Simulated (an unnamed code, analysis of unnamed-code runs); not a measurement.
**YPO4 (I4_1/amd), nudged elastic band: V_O hop (2.6 Å) (q = +2)**

Wanted: path and barrier of a jump of O in YPO4 (I4_1/amd) at charge +2. The case: V_O hop (2.6 Å), in a cell of 48 host atoms with 1 O taken out.

Main program and level: unnamed code; plane-wave PAW DFT, PBEsol; nudged elastic band between two relaxed defect structures at fixed charge in a uniform background.

This is a report of a sequence of runs, with most program output left out.

## (1) Set-up

The cell holds 47 atoms: 8 Y, 8 P and 31 O. Its edges and angles: a = 9.138 Å, b = 9.138 Å, c = 9.746 Å, α = 57.8°, β = 57.8°, γ = 64.5°. It derives from YPO4 (space group I4_1/amd). Nearest the centre at fractional (0.876, 0.375, 0.212): P12 at 0.85 Å, O36 at 1.28 Å, O43 at 2.14 Å, O27 at 2.14 Å, O31 at 2.95 Å, O47 at 2.96 Å, O35 at 3.02 Å, O20 at 3.03 Å. The cell carries charge +2.

As a file:

```xyz
47
Lattice="0.0000 6.8917 6.0014 6.8917 0.0000 6.0014 6.8917 6.8917 0.0000" Properties=species:S:1:pos:R:3 pbc="T T T"
Y     0.0000    0.0000    0.0000
Y     3.4458    3.4458    3.0007
Y     6.8917    6.8917    6.0014
Y    10.3375   10.3375    9.0021
Y    10.3375    6.8917    4.5010
Y     6.8917    3.4458    7.5017
Y     3.4458    6.8917    4.5010
Y     6.8917   10.3375    7.5017
P     6.8917    3.4458    4.5010
P    10.3375    6.8917    7.5017
P     6.8917   10.3375    4.5010
P     3.4458    6.8917    7.5017
P     3.4458    3.4458    0.0000
P     6.8917    6.8917    3.0007
P     3.4458    3.4458    6.0014
P     6.8917    6.8917    9.0021
O     6.8917    5.6828    2.0330
O    10.3375    9.1286    5.0337
O     6.8917    5.6828    8.0343
O     3.4458    9.1286    5.0337
O    11.5464    6.8917    6.5340
O     1.2089    3.4458    3.5333
O     8.1006   10.3375    9.5347
O     5.6828    3.4458    3.5333
O     9.1286    6.8917    6.5340
O    12.5744   10.3375    9.5347
O     2.2369    6.8917    6.5340
O    10.3375    4.6547    5.0337
O     6.8917    8.1006    2.0330
O     3.4458    4.6547    5.0337
O     6.8917    8.1006    8.0343
O     9.1286    3.4458    6.9691
O     5.6828    6.8917    3.9684
O     9.1286   10.3375    6.9691
O     5.6828    6.8917    9.9698
O     3.4458    1.2089    2.4680
O     6.8917    4.6547    5.4687
O    10.3375    8.1006    8.4694
O     6.8917   11.5464    5.4687
O     6.8917    2.2369    5.4687
O     3.4458    5.6828    2.4680
O     6.8917    9.1286    5.4687
O    10.3375   12.5744    8.4694
O     8.1006    6.8917    3.9684
O     4.6547    3.4458    6.9691
O     8.1006    6.8917    9.9698
O     4.6547   10.3375    6.9691
```

The cell's shortest repeat is 9.1 Å.

## (2) Relaxation of the start point, charge +2

A barrier is counted from a minimum, so both ends are relaxed first. Small random displacements break the symmetry of the ideal sites, so that the defect can distort if it gains by it. The charge of +2 is set by the electron count, and a uniform background keeps the cell neutral.

qp2_c48k1s.start/input.yaml reads:

```yaml
crystal:
  lattice:
    - [0.0, 6.89167275, 6.00136915]
    - [6.89167275, 0.0, 6.00136915]
    - [6.89167275, 6.89167275, 0.0]
  atoms:
    - { symbol: "Y", position: [0.0, 0.0, 0.0] }
    - { symbol: "Y", position: [0.25, 0.25, 0.25] }
    - { symbol: "Y", position: [0.5, 0.5, 0.5] }
    - { symbol: "Y", position: [0.75, 0.75, 0.75] }
    - { symbol: "Y", position: [0.125, 0.625, 0.875] }
    - { symbol: "Y", position: [0.375, 0.875, 0.125] }
    - { symbol: "Y", position: [0.625, 0.125, 0.375] }
    - { symbol: "Y", position: [0.875, 0.375, 0.625] }
    - { symbol: P, position: [0.125, 0.625, 0.375] }
    - { symbol: P, position: [0.375, 0.875, 0.625] }
    - { symbol: P, position: [0.625, 0.125, 0.875] }
    - { symbol: P, position: [0.875, 0.375, 0.125] }
    - { symbol: P, position: [0.0, 0.0, 0.5] }
    - { symbol: P, position: [0.25, 0.25, 0.75] }
    - { symbol: P, position: [0.5, 0.5, 0.0] }
    - { symbol: P, position: [0.75, 0.75, 0.25] }
[... 27 atom lines left out ...]
    - { symbol: O, position: [0.24291612, 0.4183316, 0.75708388] }
    - { symbol: O, position: [0.49291612, 0.6683316, 0.00708388] }
    - { symbol: O, position: [0.74291612, 0.9183316, 0.25708388] }
    - { symbol: O, position: [0.99291612, 0.1683316, 0.50708388] }
total_charge: 2
basis:
  ecutwfc: 420
  xc_grid: 2
hamiltonian:
  xc: pbesol
kpoints:
  mp_grid: { grid: [1, 1, 1], shift: [0.25, 0.25, 0.25] }
scf:
  occupations: { method: fixed }
  max_iter: 120
output:
  forces: true
relax:
  f_tol: 0.02
  max_steps: 70
  random_displacement: { amplitude: 0.03, seed: 1319 }
```

Started as:

```sh
$ dft run input.yaml --threads 8 --pin off --max-ram 14131MiB --backend cpu --events-out ev --progress --plain --runs-dir out
```

It took 42 s on 8 threads of Arm Neoverse V2, shared host; peak memory 0.95 GiB.

Relaxation path:

```tsv
step	energy less that of the first step (eV)	largest force component (eV/Å)
1	0.0000	3.3251
2	-1.2175	4.4729
3	-1.9697	3.4144
4	-2.5010	1.2104
5	-2.7295	1.0683
6	-2.7816	0.5495
7	-2.8170	0.3158
8	-2.8595	0.3955
9	-2.9914	0.7914
10	-3.1890	0.8091
11	-3.2114	2.0440
12	-3.3413	0.3996
13	-3.3556	0.0630
14	-3.3565	0.0320
15	-3.3567	0.0221
16	-3.3568	0.0091
```

The atoms that moved most (Å, from the sites as typed, ahead of the random displacement, the mean shift of all atoms taken out):

```tsv
atom	dx	dy	dz	length
P12	-0.825	0.000	0.587	1.012
O44	0.197	0.000	-0.658	0.687
O17	-0.235	-0.014	-0.111	0.260
O29	-0.233	0.017	-0.108	0.257
P14	-0.158	0.000	-0.175	0.236
Y5	0.158	-0.003	0.130	0.205
O33	0.159	-0.001	0.096	0.186
O27	-0.120	0.001	0.126	0.174
```

Neighbours of O36 at the end:

```tsv
atom	distance (Å)
P12	1.516
Y2	2.302
Y5	2.424
O43	2.439
O44	2.454
O27	2.586
O18	2.735
O32	2.908
O35	2.936
O47	2.964
```

Among the atoms that came to bonding distance: O44–P12 1.72 Å (from 3.33).

Numbers from this step:

* free energy: -53749.7113 eV
* r.m.s. move of the farther half of the atoms: 0.09457 Å
* largest move from the ideal geometry of this structure, a common shift of the far atoms taken out: 1.043 Å

The relaxation gained 3.357 eV and ended with a largest force component of 0.0091 eV/Å.

## (3) Relaxation of the end point, charge +2

The end point is relaxed in the same cell and settings, so that the two energies compare. Atoms more than 3.2 Å from the middle of the hop start where the first relaxation left them, the nearer ones on or close to their ideal places, with small random displacements.

qp2_c48k1s.end/input.yaml reads:

```yaml
crystal:
  lattice:
    - [0.0, 6.89167275, 6.00136915]
    - [6.89167275, 0.0, 6.00136915]
    - [6.89167275, 6.89167275, 0.0]
  atoms:
    - { symbol: "Y", position: [-0.00032896, -0.01152519, 0.00012871] }
    - { symbol: "Y", position: [0.2520827, 0.25602827, 0.2502076] }
    - { symbol: "Y", position: [0.49205685, 0.51409768, 0.50767414] }
    - { symbol: "Y", position: [0.74929542, 0.75884954, 0.74727392] }
    - { symbol: "Y", position: [0.125, 0.625, 0.875] }
    - { symbol: "Y", position: [0.37301869, 0.87556855, 0.12784884] }
    - { symbol: "Y", position: [0.625, 0.125, 0.375] }
    - { symbol: "Y", position: [0.87150655, 0.37705717, 0.6264688] }
    - { symbol: P, position: [0.12277987, 0.62634974, 0.38023667] }
    - { symbol: P, position: [0.3788166, 0.87935392, 0.62063393] }
    - { symbol: P, position: [0.619378, 0.12974862, 0.87691663] }
    - { symbol: P, position: [0.875, 0.375, 0.125] }
    - { symbol: P, position: [-0.00196643, 0.01096477, 0.49395181] }
    - { symbol: P, position: [0.24889048, 0.22441547, 0.75056658] }
    - { symbol: P, position: [0.50516622, 0.50376714, 0.00115088] }
    - { symbol: P, position: [0.75041937, 0.74356975, 0.24902589] }
[... 27 atom lines left out ...]
    - { symbol: O, position: [0.17578343, 0.3783538, 0.82363116] }
    - { symbol: O, position: [0.49841196, 0.67116393, 0.00883852] }
    - { symbol: O, position: [0.74114855, 0.91180954, 0.25810263] }
    - { symbol: O, position: [0.99291612, 0.1683316, 0.50708388] }
total_charge: 2
basis:
  ecutwfc: 420
  xc_grid: 2
hamiltonian:
  xc: pbesol
kpoints:
  mp_grid: { grid: [1, 1, 1], shift: [0.25, 0.25, 0.25] }
scf:
  occupations: { method: fixed }
  max_iter: 120
output:
  forces: true
relax:
  f_tol: 0.02
  max_steps: 70
  random_displacement: { amplitude: 0.01, seed: 1319 }
```

Wall time 39 s (8 threads); peak memory 0.95 GiB.

Relaxation path:

```tsv
step	energy less that of the first step (eV)	largest force component (eV/Å)
1	0.0000	3.7820
2	-1.4677	3.5655
3	-2.5723	2.1740
4	-3.1449	1.1434
5	-3.3431	0.8046
6	-3.3772	0.6549
7	-3.4130	0.3080
8	-3.5851	1.4706
9	-3.8108	0.8026
10	-3.8215	1.5086
11	-3.8884	0.2164
12	-3.9013	0.2095
13	-3.9035	0.0512
14	-3.9039	0.0327
15	-3.9041	0.0069
```

The atoms that moved most (Å, from the sites as typed, ahead of the random displacement):

```tsv
atom	dx	dy	dz	length
P12	0.010	-0.824	-0.596	1.017
O44	-0.091	0.066	0.576	0.587
O30	-0.044	0.116	0.570	0.583
O29	0.317	0.035	0.053	0.323
O17	0.297	0.063	0.058	0.309
O45	-0.009	-0.284	0.053	0.289
O34	-0.037	-0.263	0.059	0.272
P14	0.232	0.051	0.113	0.263
```

Neighbours of O36 at the end:

```tsv
atom	distance (Å)
P12	1.515
Y3	2.301
Y7	2.425
O27	2.438
O30	2.457
O43	2.585
O33	2.739
O19	2.907
O20	2.939
```

Among the atoms that came to bonding distance: O30–P12 1.73 Å (from 3.22).

Numbers from this step:

- free energy: -53749.7185 eV
- r.m.s. move of the farther half of the atoms: 0.1084 Å
- largest move from the ideal geometry of this structure, a common shift of the far atoms taken out: 1.045 Å

The relaxation gained 3.904 eV and ended with a largest force component of 0.0069 eV/Å. The end lies 0.007 eV below the start.

## (4) Nudged elastic band, charge +2

3 movable images are laid between the ends on a pair-potential path, which keeps atoms from colliding in the first guess. Each image feels the true force across the path and a spring force along it. The highest image is set to climb to the top of the path.

This step: plane-wave PAW DFT, PBEsol; nudged elastic band between two relaxed defect structures at fixed charge in a uniform background.

qp2_c48k1s.neb/input.yaml reads:

```yaml
crystal:
  lattice:
    - [0.0, 6.89167275, 6.00136915]
    - [6.89167275, 0.0, 6.00136915]
    - [6.89167275, 6.89167275, 0.0]
  atoms:
    - { symbol: "Y", position: [-0.00235893, -0.0124017, 0.00280421] }
    - { symbol: "Y", position: [0.25005273, 0.25515176, 0.2528831] }
    - { symbol: "Y", position: [0.49002687, 0.51322117, 0.51034964] }
    - { symbol: "Y", position: [0.74726545, 0.75797304, 0.74994942] }
    - { symbol: "Y", position: [0.1241843, 0.64715026, 0.87548018] }
    - { symbol: "Y", position: [0.37098872, 0.87469205, 0.13052434] }
    - { symbol: "Y", position: [0.63171197, 0.1136841, 0.36806792] }
    - { symbol: "Y", position: [0.86947658, 0.37618067, 0.6291443] }
    - { symbol: P, position: [0.12074989, 0.62547323, 0.38291217] }
    - { symbol: P, position: [0.37678662, 0.87847742, 0.62330943] }
    - { symbol: P, position: [0.61734803, 0.12887211, 0.87959213] }
    - { symbol: P, position: [0.98373328, 0.36370386, 0.01633878] }
    - { symbol: P, position: [-0.0039964, 0.01008826, 0.49662731] }
    - { symbol: P, position: [0.24686051, 0.22353897, 0.75324208] }
    - { symbol: P, position: [0.50313625, 0.50289063, 0.00382638] }
    - { symbol: P, position: [0.74838939, 0.74269325, 0.25170139] }
    - { symbol: O, position: [0.088471, 0.23146388, 0.73409356] }
    - { symbol: O, position: [0.33365096, 0.51008668, 0.99756665] }
    - { symbol: O, position: [0.58272572, 0.74464565, 0.24457189] }
    - { symbol: O, position: [0.8257346, 0.02240606, 0.48678699] }
    - { symbol: O, position: [0.20933451, 0.88484448, 0.79136453] }
    - { symbol: O, position: [0.4503348, 0.13259766, 0.04974295] }
    - { symbol: O, position: [0.9508919, 0.63217411, 0.55021561] }
    - { symbol: O, position: [0.13132, 0.45715296, 0.37422068] }
    - { symbol: O, position: [0.37898183, 0.70801951, 0.62110629] }
    - { symbol: O, position: [0.62614614, 0.96238604, 0.86899554] }
    - { symbol: O, position: [0.90137484, 0.20804834, 0.0988986] }
    - { symbol: O, position: [0.0026678, 0.84170183, 0.66612795] }
    - { symbol: O, position: [0.2661651, 0.05417651, 0.91172253] }
    - { symbol: O, position: [0.513463, 0.33524388, 0.17405065] }
    - { symbol: O, position: [0.75600417, 0.57194669, 0.41727001] }
    - { symbol: O, position: [0.16456043, 1.00058758, 0.33000786] }
    - { symbol: O, position: [0.41466971, 0.26211577, 0.58529959] }
    - { symbol: O, position: [0.66960866, 0.495481, 0.83514004] }
    - { symbol: O, position: [0.91669531, 0.73988186, 0.08308709] }
    - { symbol: O, position: [0.05433662, 0.36990595, 0.1225282] }
    - { symbol: O, position: [0.28601686, 0.61958887, 0.39633968] }
    - { symbol: O, position: [0.54521448, 0.87100025, 0.62853975] }
    - { symbol: O, position: [0.78702225, 0.12073939, 0.8853131] }
    - { symbol: O, position: [0.11456042, 0.79264616, 0.21332857] }
    - { symbol: O, position: [0.37069893, 0.04479257, 0.45527599] }
    - { symbol: O, position: [0.60332241, 0.30174047, 0.71456216] }
    - { symbol: O, position: [0.87726059, 0.54648647, 0.94569175] }
    - { symbol: O, position: [0.17375346, 0.3774773, 0.82630666] }
    - { symbol: O, position: [0.49638198, 0.67028743, 0.01151402] }
    - { symbol: O, position: [0.73911857, 0.91093303, 0.26077813] }
[... 1 line left out ...]
total_charge: 2
basis:
  ecutwfc: 420
  xc_grid: 2
hamiltonian:
  xc: pbesol
kpoints:
  mp_grid: { grid: [1, 1, 1], shift: [0.25, 0.25, 0.25] }
scf:
  occupations: { method: fixed }
  max_iter: 120
output:
  forces: true
neb:
  images: 3
  f_tol: 0.04
  climbing: true
  initial_path: idpp
  max_iterations: 45
  order_check: false
  final_atoms:
    - { symbol: "Y", position: [-0.00102716, -0.01106761, 0.0078161] }
    - { symbol: "Y", position: [0.25694641, 0.23343788, 0.26571766] }
    - { symbol: "Y", position: [0.49598381, 0.49181344, 0.51073686] }
    - { symbol: "Y", position: [0.74902026, 0.75909036, 0.73999475] }
    - { symbol: "Y", position: [0.11391201, 0.6336605, 0.86622767] }
    - { symbol: "Y", position: [0.37493085, 0.87259448, 0.12850012] }
    - { symbol: "Y", position: [0.62139344, 0.10015961, 0.39985494] }
    - { symbol: "Y", position: [0.87636763, 0.37115297, 0.62692704] }
    - { symbol: P, position: [0.12904517, 0.61796801, 0.37804919] }
    - { symbol: P, position: [0.36917676, 0.86830357, 0.63133137] }
    - { symbol: P, position: [0.62576904, 0.12114466, 0.88141831] }
    - { symbol: P, position: [0.76225581, 0.38337276, 0.11622784] }
    - { symbol: P, position: [-0.00218077, 0.00468635, 0.49490632] }
    - { symbol: P, position: [0.24250564, 0.24451679, 0.76240282] }
    - { symbol: P, position: [0.49918485, 0.52351909, -0.02408839] }
    - { symbol: P, position: [0.74962438, 0.73743454, 0.25535489] }
[... 23 lines left out ...]
    - { symbol: O, position: [0.11997397, 0.78435969, 0.20981471] }
    - { symbol: O, position: [0.3667444, 0.03851849, 0.46087628] }
    - { symbol: O, position: [0.6147325, 0.2892901, 0.71500641] }
    - { symbol: O, position: [0.84488286, 0.5388186, 0.9605454] }
    - { symbol: O, position: [0.23255445, 0.41244626, 0.77455799] }
    - { symbol: O, position: [0.48023896, 0.69303749, -0.01606757] }
    - { symbol: O, position: [0.74319313, 0.90607541, 0.26255328] }
    - { symbol: O, position: [0.99050623, 0.17570126, 0.49668277] }
```

The job ended after 2.6 min (8 threads; peak memory 2.3 GiB; 16 min of CPU time).

The path, image by image:

```tsv
image	path (Å)	energy (eV)	O36: x, y, z (Å)
0	0.000	0.0000	3.394, 1.219, 2.546
1	1.055	0.7617	3.677, 1.115, 2.196
2	2.110	1.4625	4.222, 0.776, 1.497
3	3.177	0.7506	4.560, 0.230, 0.780
4	4.244	-0.0071	4.664, -0.066, 0.415
```

This step gave:

```
free energy      : -53748.2489 eV
barrier forward  : 1.462 eV
barrier backward : 1.470 eV
end less start   : -0.007120 eV
hop length       : 2.794 Å
```

Track of the atom that was set to move:

```tsv
image	x (Å)	y (Å)	z (Å)	nearest neighbour	distance (Å)
0	3.394	1.219	2.546	P	1.516
1	3.677	1.115	2.196	P	1.483
2	4.222	0.776	1.497	P	1.474
3	4.56	0.23	0.78	P	1.482
4	4.664	-0.066	0.415	P	1.515
```

The band met its tolerance of 0.04 eV/Å after 14 iterations, with image 2 on top (the start counts as 0). O36, which moves farthest between the ends, has 1 P at 1.52 Å nearest at the start and 1 P at 1.47 Å at the top.

(Continued in part 2 of 2.)

[Logs are printed without paths, hosts, clocks, repeated set-up lines and the standing remarks that a program may print on its own settings, such as how far it seeks lower states.]

[Hosts, paths, dates, database ids (printed as entryN), source tags and the programs' standing remarks are cut or masked in the printed files.]
